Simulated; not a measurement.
# MgO (Fm-3m): H_O, q = +1, part 2 of 2

One charge state (+1) of a hydrogen on a lattice site in MgO (Fm-3m), run in a cell of 54 host atoms with 1 O taken out and 1 H put in.

Plane-wave PAW DFT, PBEsol; relaxation and single points of a defect supercell at fixed charge in a uniform background.

So far: The structure; Relaxing the atoms, PBEsol.

**3. Levels and charges at this geometry**

Level of this step: plane-wave PAW DFT, PBEsol; single point of a charged defect supercell on the structure relaxed with PBEsol; PAW set soft_1.

The relaxed structure is kept and the sampling changed to a 2×2×2 shifted mesh. This run also reports how far each state near the gap is spread.

The sampling is now a 2×2×2 shifted mesh.

Contents of qp1.point/input.yaml:

```yaml
crystal:
  checkpoint: "../qp1.relax_smeared.run"
  host: checkpoint
total_charge: 1
basis:
  ecutwfc: 420
  xc_grid: 2
hamiltonian:
  xc: pbesol
  pseudopotentials: { kind: paw, paw: { folder: soft_1 }, xc_functional: pbe }
kpoints:
  mp_grid: { grid: [2, 2, 2], shift: [0.5, 0.5, 0.5] }
scf:
  occupations: { method: fermi_dirac, width: 0.01 }
  max_iter: 100
output:
  forces: true
  eigenvalues: true
  charged_corrections:
    epsilon: 3.24
    static_epsilon: 10.37
    defect_position: [0.5, 0.5, 0.5]
  eigenstates: { localisation: true }
  populations: true
  band_densities: [{ bands: [v1, v1] }, { bands: [c1, c1] }]
  write_density: true
  write_potential: true
  volumetric_format: npy
  elf: true
checkpoint:
  read: "../qp1.relax_smeared.run"
  write: "../qp1.point.run"
  compress: false
  write_wavefunctions: false
  write_every: 100000
```

Run with:

```bash
$ dft run input.yaml --threads 4 --pin off --max-ram 7536MiB --backend cpu --events-out ev --progress --plain --runs-dir out
```

Numbers of over 12 decimals in the logs are rounded to 6 here.

The log of the run:

```text
[...]
crystal.checkpoint: the structure is that of <dir>, a `relax` run, at its step 5: its result, under pbesol at a charge of 1 e; 54 atoms read, 0 with a starting moment; crystal.structure_sha256 for this input is
[...]
Crystal: 54 atoms, lattice volume = 505.423 Å³
Basis set: ecut = 420 eV, 9841 PW (Γ), exchange–correlation on 120×120×120 points (8 copies of the dense FFT grid, shifted against one another)
Bands: 267, of which v1, the nominal top of the filled ones, is band 213 counted from 1 (212 counted from 0)
Symmetry: 1 space group operations
[...]
k-points: 4 of 8 (time reversal used)
[...]
SCF iter   8: F=-66311.374449 eV  HF=-66311.374449 eV  |F-HF|=5.34e-9  |Δ(HF+E_count)|=   4.91e-8  Δρ=1.45e-6  dr2=7.80e-9  ethr=2.35e-11  ⟨swp⟩=7.2  Hψ=5654  notcnv=0
SCF 1 converged in 8 iterations: F = -66311.374449 eV  dr2 = 7.80e-9
[...]
SCF converged after 8 iterations
Free energy (F): -66311.374449 eV
[...]
Internal energy: -66311.374449 eV  (E = F + TS)
E sigma→0 (E₀):  -66311.374449 eV
Fermi energy:    10.354775 eV
[...]
--- Forces (eV/Å), atoms counted from 1 ---
  atom   1  Mg     0.00191607     0.00069807    -0.00158327
  atom   2  O     -0.00118638    -0.00192356    -0.00104541
  [... 25 atoms left out ...]
  atom  28  H      0.00045325    -0.00021505    -0.00001912
  atom  29  Mg    -0.00156535     0.00083514     0.02461973
  [... 3 atoms left out ...]
  atom  33  Mg    -0.00087266     0.02505790     0.00071220
  [... 1 atom left out ...]
  atom  35  Mg    -0.02662650     0.00151218     0.00093471
  [... 4 atoms left out ...]
  atom  40  O      0.01352927    -0.01220819    -0.00016617
  [... 3 atoms left out ...]
  atom  44  O      0.01287982     0.00127645    -0.01476319
  atom  45  Mg     0.02497988    -0.00055277    -0.00013959
  atom  46  O      0.00009692    -0.01489283    -0.01315747
  atom  47  Mg    -0.00009502    -0.02640524    -0.00018748
  [... 3 atoms left out ...]
  atom  51  Mg     0.00044106     0.00125297    -0.02410432
  [... 3 atoms left out ...]
  max |Σ_I F_I| component: 1.46e-6 eV/Å
--- Charged-cell corrections in eV (Makov–Payne, q = +1.000 e, ε = 3.240 of the electrons, 10.370 with the ions) ---
[...]
E_corr1          = +0.805746  (monopole, q²α_M/2εL)
  F Makov-Payne    = n/a  (the rows are of the electrons' constant alone; dft place-levels tells what screens the charge)
[...]
--- Band table (eV) ---
[...]
[... further k-points left out ...]
--- Löwdin populations: 54 sites ---
  site symbol       q [e]
     0     Mg      8.4624
     1      O      7.3724
  [... 25 atoms left out ...]
    27      H      1.6382
    28     Mg      8.4805
  [... 3 atoms left out ...]
    32     Mg      8.4805
  [... 1 atom left out ...]
    34     Mg      8.4805
  [... 4 atoms left out ...]
    39      O      7.3698
  [... 3 atoms left out ...]
    43      O      7.3698
    44     Mg      8.4805
    45      O      7.3698
    46     Mg      8.4805
  [... 3 atoms left out ...]
    50     Mg      8.4805
  [... 3 atoms left out ...]
  spilling = 0.009223 (of n_electrons = 426.000000)
--- Band densities, each state counted as filled ---
  window                                       electrons  max residual (eV)  cut levels
  bands: [v1, v1]                               2.000000             2.3e-9           1
  bands: [c1, c1]                               2.000000             2.7e-4           0
```

Wall time 37 s (4 threads of Arm Neoverse V2, shared host); peak memory 2.6 GiB; 2.4 min of CPU time.

The column dr2 measures how far the density is from self-consistency, as an energy; F and HF (Harris–Foulkes) agree once it is small.

Under PBEsol at a 2×2×2 shifted mesh the largest force component on this structure is 0.03 eV/Å.

From eigenstates.tsv, first k-point; energies on the run's zero. The participation number counts the atoms that a state is spread over, of 54; bands count from 0.

```csv
spin,band,energy (eV),occupation,participation,largest share on,share
both,207,7.285,2.00,22.1,O8,0.08
both,208,7.386,2.00,31.2,H28,0.04
both,209,7.436,2.00,27.0,O54,0.06
both,210,7.436,2.00,26.9,O54,0.06
both,211,7.706,2.00,27.1,O4,0.05
both,212,7.706,2.00,27.1,O20,0.05
both,213,12.997,0.00,51.8,H28,0.04
both,214,14.094,0.00,18.2,H28,0.18
both,215,14.289,0.00,10.5,H28,0.25
both,216,14.289,0.00,10.5,H28,0.25
both,217,15.178,0.00,48.0,H28,0.06
```

Under PBEsol at the first k-point of a 2×2×2 shifted mesh, the highest filled state is spread over 27 of 54 atoms, and the lowest empty one, 5.29 eV above it, is spread over 52 of 54 atoms.

Valence electrons by atom (Löwdin), nearest atoms first, with the excess over far atoms of the same element, which can also hold differences between inequivalent host sites (the log counts sites from 0):

```csv
atom,distance from the centre (Å),electrons,excess
H28,0.01,1.638,-
Mg45,2.19,8.481,0.011
Mg51,2.20,8.481,0.011
Mg47,2.20,8.481,0.011
Mg33,2.20,8.481,0.011
Mg29,2.21,8.481,0.011
Mg35,2.21,8.481,0.011
O44,2.95,7.370,-0.006
```

Smooth density of the highest filled band in the ac plane at fractional y = 0.500, through the centre, with atoms of O and H within 0.45 Å of it.

Ten steps, logarithmic in the rise over the least value, from '0' (0.00 × 1e-2 Å⁻³) to '9' (8.27 × 1e-2 Å⁻³), each cell a mean:
```
0111100001110000012320000
0244310002442000024553100
0257742002576310024786310
0258974101478752013699631
0136885200247863101479852
0013565310012554100146653
0001233210000232100013432
0000011110000011000000111
0122100000000000012210000
0245410000000000013542000
0257730000000000013685100
0037852000000000001487310
0014874100000000000168630
0002565200000000000136641
0000233210000000000013331
0000011100000000001000110
1232100001210000012210000
1355410012442000023443100
1468742002576320014676310
0258974101478752013698630
0136986300146863101478641
0013576310002453100145531
0001244310000122100012221
0000011100000000000000000
```
Columns run along a (8.9 Å), rows up along c (8.9 Å). Atoms in or near the plane, at fractional coordinates: O at (0.17, 0.17), O at (0.17, 0.50), O at (0.17, 0.83), O at (0.50, 0.17), H at (0.50, 0.50), O at (0.50, 0.83), O at (0.83, 0.17), O at (0.83, 0.50), O at (0.83, 0.83).

Smooth density of the lowest empty band in the ac plane at fractional y = 0.500, through the centre, with atoms of O and H within 0.45 Å of it.

Ten steps, logarithmic in the rise over the least value, from '0' (0.000 Å⁻³) to '9' (0.062 Å⁻³), each cell a mean:
```
6543333322223444321123456
5422213321122234320231355
4336741220476533321576234
4248984232489842321588613
3227995244268851232267621
3322663356534430133224411
3332112567754100223321002
3223345678876432222233323
3101246788876554321123343
3124335788876655420232344
3147843677776555531576334
4247973466667666642598523
4336873245556777764388623
4433552035556788876346512
3443210134456788877531102
3333322223346778876543222
2211233321124577765322333
2012123320022356652342233
2146632321367624532797323
3148862232379851332799613
4326873133257861231488523
5532452034333441133134324
6553110134443211233322345
6654322233444433333334456
```
Columns run along a (8.9 Å), rows up along c (8.9 Å). Atoms in or near the plane, at fractional coordinates: O at (0.17, 0.17), O at (0.17, 0.50), O at (0.17, 0.83), O at (0.50, 0.17), H at (0.50, 0.50), O at (0.50, 0.83), O at (0.83, 0.17), O at (0.83, 0.50), O at (0.83, 0.83).

Electrostatic potential energy in the ac plane at fractional y = 0.500, through the centre, with atoms of O and H within 0.45 Å of it. With pseudopotentials it is smooth inside the atoms' cores, unlike the true potential.

Ten even steps from '_' (-31 eV) to '@' (11 eV), each cell a mean:
```
@@@@@@@@@@@@@@@@@@@@@@@@@@@@@@@@@@@@@@@@@@@@@@@@@@
@@@@%%##%%@@@@@@@@@@@@##%%@@@@@@@@@@@@####@@@@@@@@
@@@@++..::##@@@@@@@@##::::++@@@@@@@@%%--..--%%@@@@
@@@@**____..%%@@@@@@##..__..**@@@@@@@@--____==@@@@
@@@@%%--____++@@@@@@@@++..__--@@@@@@@@##::__::%%@@
@@@@@@%%++--##@@@@@@@@@@**==++@@@@@@@@@@%%==++%%@@
@@@@@@@@@@@@@@@@@@@@@@@@@@@@@@@@@@@@@@@@@@@@@@@@@@
@@@@@@@@@@@@@@@@@@@@@@@@@@@@@@@@@@@@@@@@@@@@@@@@@@
@@@@@@@@@@@@@@@@@@@@@@@@@@@@@@@@@@@@@@@@@@@@@@@@@@
@@@@%%##%%@@@@@@@@@@@@@@@@@@@@@@@@@@@@####@@@@@@@@
@@@@++..::**@@@@@@@@@@##**@@@@@@@@@@%%::..==%%@@@@
@@@@**____..##@@@@@@@@**::==@@@@@@@@@@--____==@@@@
@@@@@@==____++@@@@@@@@@@++==%%@@@@@@@@##..__::%%@@
@@@@@@@@**==##@@@@@@@@@@@@@@@@@@@@@@@@@@##==++@@@@
@@@@@@@@@@@@@@@@@@@@@@@@@@@@@@@@@@@@@@@@@@@@@@@@@@
@@@@@@@@@@@@@@@@@@@@@@@@@@@@@@@@@@@@@@@@@@@@@@@@@@
@@@@@@@@@@@@@@@@@@@@@@@@@@@@@@@@@@@@@@@@@@@@@@@@@@
@@@@%%##%%@@@@@@@@@@@@**##@@@@@@@@@@@@####@@@@@@@@
@@@@++..::##@@@@@@@@##....==@@@@@@@@%%::..--%%@@@@
@@@@++____::%%@@@@@@%%..____++@@@@@@@@--____==@@@@
@@@@%%--__..**@@@@@@@@**..__--@@@@@@@@##::__::%%@@
@@@@@@@@++==##@@@@@@@@@@##==**@@@@@@@@@@%%++++@@@@
@@@@@@@@@@@@@@@@@@@@@@@@@@@@@@@@@@@@@@@@@@@@@@@@@@
@@@@@@@@@@@@@@@@@@@@@@@@@@@@@@@@@@@@@@@@@@@@@@@@@@
```
Columns run along a (8.9 Å; values clipped at the 3rd and 97th percentile), rows up along c (8.9 Å). Atoms in or near the plane, at fractional coordinates: O at (0.17, 0.17), O at (0.17, 0.50), O at (0.17, 0.83), O at (0.50, 0.17), H at (0.50, 0.50), O at (0.50, 0.83), O at (0.83, 0.17), O at (0.83, 0.50), O at (0.83, 0.83).

From the caveats of place-levels on the PBEsol run of this state at a 2×2×2 shifted mesh, each cut to its opening words:

- charge +1: it parts from the run at its places by a charge that spreads by about 2.1 Å along one vector (1.3 Å or more is wide), by its potential at epsilon 3.24, taken [...]
- charge +1: its alignment with the host at atomic sites is doubtful: the cell is too small to show whether the defect's potential has decayed: take a larger one

**4. Outcome**

```json
{
  "charge": "+1",
  "total moment": "none, the run has no spin polarisation",
  "energy gained in the first finished relaxation of this state as set up": "1.45 eV, from the randomly displaced start",
  "largest displacement from the ideal sites": "0.10 Å",
  "neighbours of H28": "Mg 2.20, Mg 2.20, Mg 2.20, Mg 2.20, Mg 2.20, Mg 2.20 Å",
  "move of H28 off its site": "0.00 Å",
  "highest filled state at the first k-point": "spread over 27 of 54 atoms",
  "lowest empty state at the first k-point": "5.29 eV above it, spread over 52 of 54 atoms"
}
```

In words: At charge +1 the cell relaxes by 1.45 eV from its start (a figure that depends in part on that start) in its first finished relaxation; after the last one (PBEsol) atoms stand up to 0.10 Å from the ideal sites; at the first k-point the highest filled state is spread over 27 of 54 atoms and the lowest empty one lies 5.29 eV above it. place-levels (PBEsol) holds charge +1 at 0 μB, and puts (+1/−1) at 4.63 eV (with band filling) above the valence top, with a gap of 4.62 eV. The energy fell by 1.449 eV from the randomly displaced start; against the sites as typed, Mg47 ends farthest off, by 0.10 Å, once the mean shift is taken out. Against a neutral run at the same places, place-levels reads the difference in charge as wide (2.11 Å where it is widest against the cell, wide from 1.26 Å); the carrier so read can be that of either run. Keep in mind: the images are only 8.9 Å apart; PBEsol makes the gap too small and tends to spread out bound carriers.

[Logs are printed without paths, hosts, clocks, repeated set-up lines and the standing remarks that a program may print on its own settings, such as how far it seeks lower states.]

[Hosts, paths, dates, database ids (printed as entryN), source tags and the programs' standing remarks are cut or masked in the printed files.]

[A defect's name tells the site on which it was built; relaxed atoms can leave that site.]

[For some hosts the program warned that the k-mesh of the response run may be too coarse for force constants and the static dielectric constant; such warnings are not shown here.]
